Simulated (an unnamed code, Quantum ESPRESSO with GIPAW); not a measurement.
# CaF2: working out the 43Ca quadrupolar coupling

A plane-wave PAW calculation (PBEsol, the unnamed code) gives this electric field gradient, in 10²¹ V/m² and Cartesian axes, at one Ca site of CaF2 (atom 1; CaF7; site symmetry m):

```
      2.6151        0.0000        0.0000
      0.0000       -2.1233       -0.4223
      0.0000       -0.4223       -0.4919
```

43Ca has spin 7/2, Q = -0.0408 barn and |γ|/2π = 2.8689 MHz/T. The cell is the Pmc2_1 form of a database entry, atoms relaxed, static and at 0 K. 

**Task.** Find C_Q, η_Q and ν_Q, and the shift and width of the central transition under fast MAS at 9.4 T and 11.7 T.

1. The tensor is symmetric and traceless. Its eigenvalues, ordered by size, are V_xx = -0.3891, V_yy = -2.2261 and V_zz = 2.6151.

2. η_Q = (V_xx − V_yy)/V_zz = 0.702.

3. C_Q = eQV_zz/h. One unit of 10²¹ V/m² with one barn gives 24.18 MHz, so C_Q = 24.18 × −0.0408 × 2.6151 = -2.580 MHz. A spectrum shows its size, not its sign.

4. ν_Q = 3C_Q/[2I(2I−1)] = 0.184 MHz in size, and P_Q = |C_Q|√(1 + η²/3) = 2.784 MHz.

5. The resonances lie at ν0 = 26.97 and 33.57 MHz, so ν_Q/ν0 is 0.007 at most and second order holds. The centre of gravity moves by δ_Q = −(3/40)(P_Q/ν0)² F × 10⁶ ppm, with F = [I(I+1) − 3/4]/[I²(2I−1)²] = 0.03401: -27.2 ppm at 9.4 T and -17.5 ppm at 11.7 T.

6. Summing the second-order term over orientations gives a full width of 62.4 ppm (1.7 kHz) and 40.3 ppm (1.4 kHz). In ppm both fall as 1/B²: (9.4/11.7)² = 0.645. The spinning rate must pass the static width for this shape to show cleanly.

Measured cost: 0.9 s on 4 threads of Intel Xeon Platinum 8375C at 2.90GHz (Ice Lake), shared host (unnamed code, SCF and fields at the nuclei, PBEsol, CaF2, 6 atoms, k-mesh 5×4×3, cutoff 420 eV).

[Banner, clock, file and message-heading lines were taken out of the pw.x and gipaw.x logs.]

[Logs are printed without paths, hosts, clocks, repeated set-up lines and the standing remarks that a program may print on its own settings, such as how far it seeks lower states.]

[Hosts, paths, dates, database ids (printed as entryN), source tags and the programs' standing remarks are cut or masked in the printed files.]

[This study's Quantum ESPRESSO runs used a patched development version (8.0dev).]
